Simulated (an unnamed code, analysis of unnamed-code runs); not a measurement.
# Reproducing a measured hyperfine coupling: H centre (neutral interstitial F) in CaF2, part 2 of 2

Subject: H centre (neutral interstitial F) in CaF2. Wanted: its hyperfine coupling, in one set-up (PBE, 96-site cell, measured lattice, 420 eV, k: the single point 1/4 1/4 1/4 then 2x2x2 shifted 0.5 0.5 0.5). The model is a cell of 96 host atoms with 1 F put in. The isotropic coupling follows from the spin density at the nucleus, the nuclear g-factor and the total spin. The measured lattice removes the functional's error in the volume.

unnamed code; PBE, 96-site cell, measured lattice, 420 eV, k: the single point 1/4 1/4 1/4 then 2x2x2 shifted 0.5 0.5 0.5.

So far: Starting point; Relaxation, charge 0.

## 2. Relaxation, charge 0 (continued)

Level of this step: plane-wave PAW DFT, PBE; relaxation of all atoms of a defect supercell (unnamed code).

Relaxation path:

| step | energy less that of the first step (eV) | largest force component (eV/Å) |
| --- | --- | --- |
| 1 | 0.0000 | 1.4424 |
| 2 | -0.5745 | 0.7361 |
| 3 | -0.8024 | 0.4384 |
| 4 | -0.8940 | 0.1226 |
| 5 | -0.9153 | 0.0378 |
| 6 | -0.8983 | 0.1127 |
| 7 | -0.9222 | 0.0182 |
| 8 | -0.9229 | 0.0161 |

Relaxation step 6 was tried and not accepted.

Forces are held to the 6 operations that the run works with; a distortion that breaks them can't arise in this run.

The atoms that moved most (Å):

| atom | dx | dy | dz | length |
| --- | --- | --- | --- | --- |
| F97 | -0.355 | -0.355 | -0.355 | 0.615 |
| F12 | -0.254 | -0.254 | -0.254 | 0.440 |
| F7 | 0.083 | -0.109 | 0.083 | 0.160 |
| F8 | 0.083 | 0.083 | -0.109 | 0.160 |
| F6 | -0.109 | 0.083 | 0.083 | 0.160 |
| F10 | -0.060 | 0.078 | -0.060 | 0.116 |
| F11 | 0.078 | -0.060 | -0.060 | 0.116 |
| F9 | -0.060 | -0.060 | 0.078 | 0.116 |

Neighbours of F97 at the end:

| atom | distance (Å) |
| --- | --- |
| F12 | 2.125 |
| F5 | 2.436 |
| F6 | 2.479 |
| F7 | 2.479 |
| F8 | 2.479 |
| F11 | 2.533 |
| F9 | 2.533 |
| F10 | 2.533 |

Numbers from this step:

| Property | Result |
| --- | --- |
| free energy | -110878.1660 eV |
| total moment | 1 μB |
| integral of the absolute spin density | 1.093 μB |
| spin contamination | 0.001966 |

The relaxation ends 9.5 meV an atom lower, with a largest force component of 0.016 eV/Å.

## 3. Contact spin densities

The relaxed structure is kept, and the final numbers are taken at the final level and k-points.

This step: plane-wave PAW DFT, PBE; single point of a defect supercell.

point/input.yaml

```yaml
crystal:
  lattice:
    - [10.924, 0.0, 0.0]
    - [0.0, 10.924, 0.0]
    - [0.0, 0.0, 10.924]
  atoms:
    - { symbol: Ca, position: [0.000752793, 0.000752793, 0.000752793] }
    - { symbol: Ca, position: [0.001832552, 0.253779602, 0.253779602] }
[... 3 atom lines left out ...]
    - { symbol: F, position: [0.114985427, 0.382591769, 0.382591769] }
    - { symbol: F, position: [0.382591769, 0.114985427, 0.382591769] }
    - { symbol: F, position: [0.382591769, 0.382591769, 0.114985427] }
[... 3 atom lines left out ...]
    - { symbol: F, position: [0.370256068, 0.370256068, 0.370256068] }
[... 3 atom lines left out ...]
    - { symbol: Ca, position: [0.245627872, 0.245627872, 0.499345055] }
[... 3 atom lines left out ...]
    - { symbol: F, position: [0.3752927, 0.3752927, 0.61702907] }
[... 6 atom lines left out ...]
    - { symbol: Ca, position: [0.245627872, 0.499345055, 0.245627872] }
[... 3 atom lines left out ...]
    - { symbol: F, position: [0.3752927, 0.61702907, 0.3752927] }
[... 18 atom lines left out ...]
    - { symbol: Ca, position: [0.499345055, 0.245627872, 0.245627872] }
[... 3 atom lines left out ...]
    - { symbol: F, position: [0.61702907, 0.3752927, 0.3752927] }
[... 30 atom lines left out ...]
    - { symbol: Ca, position: [0.50351036, 0.50351036, 0.50351036] }
[... 11 atom lines left out ...]
    - { symbol: F, position: [0.257934425, 0.257934425, 0.257934425] }
basis:
  ecutwfc: 420
  xc_grid: 2
hamiltonian:
  xc: pbe
kpoints:
  mp_grid: { grid: [2, 2, 2], shift: [0.5, 0.5, 0.5] }
magnetization:
  spin_polarized: true
  initial_magnetization: 1
  spin_locking: { lock_magnetization: hard }
scf:
  occupations: { method: fermi_dirac, width: 0.01 }
  max_iter: 120
output:
  forces: true
  efg: {}
  eigenvalues: true
checkpoint:
  read: "../relax.run"
```

Launch:

```
$ dft run input.yaml --threads 2 --pin off --max-ram 4710MiB --backend cpu --events-out ev --progress --plain --runs-dir out
```

Numbers of over 12 decimals in the logs are rounded to 6 here.

What it wrote:

```text
[...]
Crystal: 97 atoms, lattice volume = 1303.602 Å³
Basis set: ecut = 420 eV, 25533 PW (Γ), exchange–correlation on 150×150×150 points (8 copies of the dense FFT grid, shifted against one another)
Bands: 485, of which v1, the nominal top of the filled ones, is band 388 counted from 1 (387 counted from 0)
Symmetry: 6 space group operations
[...]
k-points: 2 of 8 (time reversal used)
[...]
Starting moments: Σ|m| = 1 μB on 97 of 97 sites; this step starts from the density that it was given
[...]
iter 1 solved again at ethr=5.02e-8 eV; its pass at ethr=3.10e-3 eV (dr2=3.89e-4 eV) is discarded
[...]
atom  12  F  V_zz =   +12.599224   η = 0.0000   by run symmetry: allowed
[...]
atom  16  Ca V_zz =    -0.502552   η = 0.5333   by run symmetry: allowed
[...]
atom  27  Ca V_zz =    -0.502552   η = 0.5333   by run symmetry: allowed
[...]
atom  31  F  V_zz =    +0.703680   η = 0.3728   by run symmetry: allowed
[...]
atom  50  Ca V_zz =    -0.502552   η = 0.5333   by run symmetry: allowed
[...]
atom  54  F  V_zz =    +0.703680   η = 0.3728   by run symmetry: allowed
[...]
atom  97  F  V_zz =   +29.036567   η = 0.0000   by run symmetry: allowed
[...]
--- Band table (eV) ---
[...]
[... further k-points left out ...]
[key lines of the parts left out:]
SCF converged after 5 iterations
Magnetization: 1.0000 μB (388.0000 up, 387.0000 down)
Free energy (F): -110878.165941 eV
Fermi energy:    3.624219 (↑ 7.207084, ↓ 3.624218) eV
```

Elapsed: 3.3 min, on 2 threads of Intel Xeon Platinum 8375C at 2.90GHz (Ice Lake), shared host; peak memory 3.9 GiB.

Read from the output:

```
free energy                           : -110878.1659 eV
total moment                          : 1 μB
integral of the absolute spin density : 1.093 μB
spin contamination                    : 0.001967
```

The largest moments in the atoms' spheres: F97 0.52, F12 0.26, F5 0.11, F20 0.01, F54 0.01, F31 0.01 μB.

Contact couplings A = (2/3) μ0 ge μB gN μN ρs / (2S h), for each element's most abundant magnetic isotope:

| atom | isotope | distance from the centre (Å) | contact spin density (e/Å³) | A (MHz) |
| --- | --- | --- | --- | --- |
| F12 | 19F | 0.71 | 0.272 | 169.4 |
| F97 | 19F | 1.41 | 0.236 | 147.3 |
| F5 | 19F | 3.85 | 0.0878 | 54.8 |
| F20 | 19F | 3.17 | 0.00890 | 5.5 |
| F31 | 19F | 3.17 | 0.00890 | 5.5 |
| F54 | 19F | 3.17 | 0.00890 | 5.5 |
| F6 | 19F | 2.50 | -0.00834 | -5.2 |
| F7 | 19F | 2.50 | -0.00834 | -5.2 |
| F8 | 19F | 2.50 | -0.00834 | -5.2 |
| F21 | 19F | 5.88 | 0.00308 | 1.9 |

## 4. Results

```json
{
 "19F on the interstitial side, contact part": "147.3 MHz",
 "19F on the lattice side, contact part": "169.4 MHz",
 "integral of the absolute spin density": "1.09 μB",
 "time of the whole chain": "18 min on 2 threads"
}
```

19F on the interstitial side, contact part: computed 147.3 MHz, measured 644.6 MHz; 497.3 MHz (77 %) below the measurement. 19F on the lattice side, contact part: computed 169.4 MHz, measured 619.4 MHz; 450.0 MHz (73 %) below the measurement. Only the isotropic (Fermi contact) part is computed, with core polarisation; no vibrational averaging.

[Logs are printed without paths, hosts, clocks, repeated set-up lines and the standing remarks that a program may print on its own settings, such as how far it seeks lower states.]

[Hosts, paths, dates, database ids (printed as entryN), source tags and the programs' standing remarks are cut or masked in the printed files.]

[For some hosts the program warned that the k-mesh of the response run may be too coarse for force constants and the static dielectric constant; such warnings are not shown here.]
